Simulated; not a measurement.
# SnS2 (I-42d): the gap up the ladder of methods, part 2 of 2

What gap does each level of theory give for SnS2 (I-42d), and in what time?

Density functionals, hybrids and G0W0, plane waves, PAW. Known limits of the many-body steps: finite bands, screening cutoff and k mesh; no spin-orbit coupling in G0W0.

So far. Step 5 (PBE0 on the 4×4×4 mesh): Over mesh and listed points the gap is 3.651 eV, direct, at k = Γ. PBE0 against HSE06: 3.651 − 2.967 = +0.684 eV, with the same mesh, files and cutoff, and both edges at the same k points. Step 6 (G0W0@LDA, 4×4×4 mesh, 1025 empty bands, screening to …): Over all 13 irreducible mesh points the G0W0 gap is 2.954 eV, direct, at k = Γ. The LDA gap of this run on the mesh is 1.713 eV.

In doubt: masses and optical values from hybrid runs of this build are listed as unsure (steps 7, 8), which bears on the screening that GW takes from such a start.

## (7) G0W0@HSE06, 4×4×4 mesh, 476 empty bands, screening to 114 eV, PAW set soft_1 files

This step: G0W0 on HSE06, plane waves, PAW; PAW set soft_1.

input.yaml reads:

```yaml
crystal:
  lattice:
    - [-2.9632485248, 2.9632485248, 4.9111193577]
    - [2.9632485248, -2.9632485248, 4.9111193577]
    - [2.9632485248, 2.9632485248, -4.9111193577]
  atoms:
    - { symbol: Sn, position: [0.75, 0.25, 0.5] }
    - { symbol: Sn, position: [0.0, 0.0, 0.0] }
    - { symbol: S, position: [0.875, 0.880262, 0.505262] }
    - { symbol: S, position: [0.119738, 0.625, 0.994738] }
    - { symbol: S, position: [0.375, 0.369738, 0.494738] }
    - { symbol: S, position: [0.630262, 0.125, 0.005262] }
kpoints:
  mp_grid: { grid: [4, 4, 4] }
hamiltonian:
  xc: hse06
  pseudopotentials: { kind: paw, paw: { folder: soft_1 } }
scf:
  occupations: { method: fixed }
gw:
  n_empty_bands: 476
  ecut_chi: 114
  qp_bands: [v2, c2]
  qp_kpoints: band_edges
  screening: { model: contour_deformation }
```

Launch:

```console
$ dft run input.yaml --threads 2 --pin off --max-ram 73728MiB --backend cuda --events-out ev --progress --plain --runs-dir out --devices 1 --max-vram 13GiB
```

Numbers of over 12 decimals in the logs are rounded to 6 here.

Output:

```text
GPUs: using 1 of 1 available (devices: 1).
[...]
GPU FFT provider: cuFFT
GPU libraries: cuBLAS 13.8.2, cuFFT 12.4.0, cuSOLVER 12.3.4
Crystal: 6 atoms, lattice volume = 172.495 Å³
Basis set: ecut = 420 eV, 3365 PW (Γ)
Bands: 32, of which v1, the nominal top of the filled ones, is band 26 counted from 1 (25 counted from 0)
Symmetry: 8 space group operations
[...]
k-points: 13 of 64 (time reversal used)
[...]
1    27      6.7656   -10.8634    -3.5891   -14.8465  0.7949     7.1610     7.1595  root
     1    28      7.2751    -9.6751    -3.7057   -13.7756  0.7984     7.6717     7.6700  root
[...]
12    25      2.6269   -17.9686     2.3065   -15.2550  0.7628     2.2171     2.2198  root
    12    26      2.6269   -17.9686     2.3065   -15.2550  0.7628     2.2171     2.2198  root
    12    27      6.8775   -10.0076    -3.6504   -14.0692  0.8022     7.2904     7.2887  root
    12    28      6.8775   -10.0076    -3.6504   -14.0692  0.8022     7.2904     7.2887  root
[key lines of the parts left out:]
Free energy (F): -15669.185433 eV
Fermi energy:    3.079484 eV
```

It took 79 s on 1 × NVIDIA H100 80GB HBM3 (shared by 6 runs) with 2 threads of AMD EPYC 7R13 (Zen 3), shared host; peak memory 2.2 GiB; 82 s of CPU time.

Numbers from this step:

* bands summed: 502
* RPA ε∞ on this mesh (eigenvalues): 4.058, 4.058, 4.223
* plane waves in the screening matrix: 485
* G0W0 gap over the corrected points: 3.615 eV
* k of the valence top: 0, 0, 0
* k of the conduction bottom: 0, 0, 0
* starting gap on the mesh: 2.967 eV
* Z at the valence top: 0.7731
* Z at the conduction bottom: 0.8060
* least direct G0W0 gap over the corrected points: 3.615 eV

Over all 13 irreducible mesh points the G0W0 gap is 3.615 eV, direct, at k = Γ. The HSE06 gap of this run on the mesh is 2.967 eV. The two states that bound the G0W0 gap lie that far apart at the start, so the correction of the gap is 3.615 − 2.967 = +0.648 eV. G0W0@HSE06 against G0W0@LDA with 502 bands (a further run, in the table below): 3.615 − 2.947 = +0.668 eV, with the same mesh, files and cutoffs, and both edges at the same k points.

## (8) G0W0@PBE0, 4×4×4 mesh, 476 empty bands, screening to 114 eV, PAW set soft_1 files

This step: G0W0 on PBE0, plane waves, PAW; PAW set soft_1.

input.yaml, as its differences from that of step 7:

```diff
@@ -15,3 +15,3 @@
 hamiltonian:
-  xc: hse06
+  xc: pbe0
   pseudopotentials: { kind: paw, paw: { folder: soft_1 } }
```

Output:

```text
GPUs: using 1 of 1 available (devices: 1).
[...]
GPU FFT provider: cuFFT
GPU libraries: cuBLAS 13.8.2, cuFFT 12.4.0, cuSOLVER 12.3.4
Crystal: 6 atoms, lattice volume = 172.495 Å³
Basis set: ecut = 420 eV, 3365 PW (Γ)
Bands: 32, of which v1, the nominal top of the filled ones, is band 26 counted from 1 (25 counted from 0)
Symmetry: 8 space group operations
[...]
k-points: 13 of 64 (time reversal used)
[...]
1    27      7.1097   -10.8287    -3.5031   -14.4832  0.8096     7.2613     7.2610  root
     1    28      7.6320    -9.6179    -3.5986   -13.3618  0.8131     7.7775     7.7773  root
[...]
12    25      2.2351   -17.9746     2.1648   -15.6512  0.7802     2.0761     2.0764  root
    12    26      2.2351   -17.9746     2.1648   -15.6512  0.7802     2.0761     2.0764  root
    12    27      7.2283    -9.9719    -3.5528   -13.6883  0.8162     7.3922     7.3919  root
    12    28      7.2283    -9.9719    -3.5528   -13.6883  0.8162     7.3922     7.3919  root
[key lines of the parts left out:]
Free energy (F): -15668.473076 eV
Fermi energy:    2.710335 eV
```

Wall time 95 s (1 × NVIDIA H100 80GB HBM3 (shared by 6 runs) with 2 threads); peak memory 2.2 GiB.

Numbers from this step:

```
bands summed                                    : 502
RPA ε∞ on this mesh (eigenvalues)               : 3.769, 3.769, 3.882
plane waves in the screening matrix             : 485
G0W0 gap over the corrected points              : 3.826 eV
k of the valence top                            : 0, 0, 0
k of the conduction bottom                      : 0, 0, 0
starting gap on the mesh                        : 3.651 eV
Z at the valence top                            : 0.7892
Z at the conduction bottom                      : 0.8198
least direct G0W0 gap over the corrected points : 3.826 eV
```

Over all 13 irreducible mesh points the G0W0 gap is 3.826 eV, direct, at k = Γ. The PBE0 gap of this run on the mesh is 3.651 eV. The two states that bound the G0W0 gap lie that far apart at the start, so the correction of the gap is 3.826 − 3.651 = +0.175 eV. G0W0@PBE0 against G0W0@HSE06 with 502 bands: 3.826 − 3.615 = +0.211 eV, with the same mesh, files and cutoffs, and both edges at the same k points.

## (9) All levels together

Each gap is the least one over the points named; times are wall times on shared hosts, not benchmarks. A G0W0 time includes the run's own self-consistent start. Runs with listed points see these and the mesh alone, so an edge that moves elsewhere is missed. Rows marked * are further runs, not shown as steps, whose inputs differ from the G0W0 step on the same start in the columns given; solver thresholds can differ too.

| level | mesh | files, cutoff | bands summed, screening | points | gap (eV) | valence top | conduction bottom | least direct gap (eV) | time |
| --- | --- | --- | --- | --- | --- | --- | --- | --- | --- |
| LDA | 6×6×6 | soft_1 PAW, 420 eV | - | mesh and path | 1.713 | Γ | Γ | 1.713 | 12 s |
| LDA+SOC | 6×6×6 | soft_1 PAW, 420 eV | - | mesh and listed points | 1.712 | Γ | Γ | 1.712 | 8 s |
| HSE06 | 4×4×4 | soft_1 PAW, 420 eV | - | mesh and listed points | 2.967 | Γ | Γ | 2.967 | 41 s |
| PBE0 | 4×4×4 | soft_1 PAW, 420 eV | - | mesh and listed points | 3.651 | Γ | Γ | 3.651 | 23 s |
| G0W0@LDA* | 4×4×4 | soft_1 PAW, 420 eV | 194, 57 eV | all 13 irreducible mesh points | 2.899 | Γ | Γ | 2.899 | 20 s |
| G0W0@LDA* | 4×4×4 | soft_1 PAW, 420 eV | 502, 114 eV | all 13 irreducible mesh points | 2.947 | Γ | Γ | 2.947 | 50 s |
| G0W0@LDA | 4×4×4 | soft_1 PAW, 420 eV | 1051, 190 eV | all 13 irreducible mesh points | 2.954 | Γ | Γ | 2.954 | 3.4 min |
| G0W0@HSE06 | 4×4×4 | soft_1 PAW, 420 eV | 502, 114 eV | all 13 irreducible mesh points | 3.615 | Γ | Γ | 3.615 | 79 s |
| G0W0@PBE0 | 4×4×4 | soft_1 PAW, 420 eV | 502, 114 eV | all 13 irreducible mesh points | 3.826 | Γ | Γ | 3.826 | 95 s |

## (10) What came out

```json
{"LDA, over mesh and path": "1.713 eV", "LDA+SOC, over mesh and listed points": "1.712 eV", "HSE06, over mesh and listed points": "2.967 eV", "PBE0, over mesh and listed points": "3.651 eV", "G0W0@LDA (1051 bands, 4×4×4), over all 13 irreducible mesh points": "2.954 eV", "G0W0@HSE06, over all 13 irreducible mesh points": "3.615 eV", "G0W0@PBE0, over all 13 irreducible mesh points": "3.826 eV", "known limits": "finite bands, screening cutoff and k mesh; no spin-orbit coupling in G0W0"}
```

What this shows: The rows run from 1.712 eV (LDA+SOC) to 3.826 eV (G0W0@PBE0). They differ in mesh, bands and screening cutoff of G0W0 and the points over which the gap was sought as well as in level, so only pairs that share these are like for like. LDA+SOC against LDA: 1.712 − 1.713 = −0.001 eV, with the same mesh, set of files (read in its fully relativistic form for the spin-orbit run) and cutoff, and both edges at the same k points. The spin-orbit run sees mesh and listed points alone, so its gap is an upper bound: the coupling can move an edge off these points, the more so as this crystal has no centre of inversion, and the change over the zone, its sign included where it is small, is not known. PBE0 against HSE06: 3.651 − 2.967 = +0.684 eV, with the same mesh, files and cutoff, and both edges at the same k points. G0W0@HSE06 against G0W0@LDA with 502 bands: 3.615 − 2.947 = +0.668 eV, with the same mesh, files and cutoffs, and both edges at the same k points. G0W0@PBE0 against G0W0@HSE06 with 502 bands: 3.826 − 3.615 = +0.211 eV, with the same mesh, files and cutoffs, and both edges at the same k points. G0W0@LDA (1051 bands, 4×4×4) moves the gap of its own start on the mesh by 2.954 − 1.713 = +1.241 eV, between the same two levels. Both edges that LDA shows over mesh and path lie at k points where levels were corrected. Levels at other points were not corrected, so a lower G0W0 gap elsewhere in the zone is not ruled out. G0W0@HSE06 moves the gap of its own start on the mesh by 3.615 − 2.967 = +0.648 eV, between the same two levels. Both edges that HSE06 shows over mesh and listed points lie at k points where levels were corrected. Levels at other points were not corrected, so a lower G0W0 gap elsewhere in the zone is not ruled out. G0W0@PBE0 moves the gap of its own start on the mesh by 3.826 − 3.651 = +0.175 eV, between the same two levels. Both edges that PBE0 shows over mesh and listed points lie at k points where levels were corrected. Levels at other points were not corrected, so a lower G0W0 gap elsewhere in the zone is not ruled out. What spin-orbit coupling does to the G0W0 levels was not computed, so no sum with the G0W0 gap is formed. For G0W0@LDA: from 194 bands and 57 eV to 1051 bands and 190 eV the gap moves by 2.954 − 2.899 = +0.055 eV (rung by rung 2.899, 2.947, 2.954 eV); bands and screening cutoff rise together, so their parts are not told apart. A line in one over the bands through the two highest rungs gives 2.954 + (2.954 − 2.947) × 502 / (1051 − 502) = 2.960 eV, and through the pair below 2.947 + (2.947 − 2.899) × 194 / (502 − 194) = 2.977 eV. The two agree within 0.03 eV and the same two states bound the gap in each rung, so 2.960 eV is taken as an estimate of the limit on this mesh. The other G0W0 rows are shown at one basis each (502 bands), so their distance from the limit is not known here. The G0W0 runs are scalar-relativistic. No pair of G0W0 runs that differ in the mesh alone is shown (4×4×4 is a supercell whose nearest images lie 24 Å apart), so the error from the mesh is not known here. G0W0@LDA runs of this series with other atomic data on the same mesh, not shown as steps, give 2.941 eV (hard PAW, 640 eV, 510 bands, screening to 114 eV; the table's row with the same empty bands and screening cutoff has 2.947 eV); where bands and cutoffs differ too, the part of the files is not isolated.

[Paths, hosts, dates, memory and timing lines, banners, echoed tables and standing remarks are left out of the program output.]

[Logs are printed without paths, hosts, clocks, repeated set-up lines and the standing remarks that a program may print on its own settings, such as how far it seeks lower states.]

[Runs of the session that timed out or met a known fault of the program may be left out.]

[Cells called generated may have been cut or substituted from an entry of the Crystallography Open Database or the Materials Project.]

[Hosts, paths, dates, database ids (printed as entryN), source tags and the programs' standing remarks are cut or masked in the printed files.]

[Where an RPA ε∞ is given, it is that of the G0W0 mesh and is not shown converged in it. Names of k-points follow the symmetry that the program found, which can be lower than the space group named. Band edges on a path are those of the sampled points; other points can move an edge, and change direct to indirect where valleys lie close.]

[Hybrid gaps are those of their k-mesh and are not shown converged in it.]
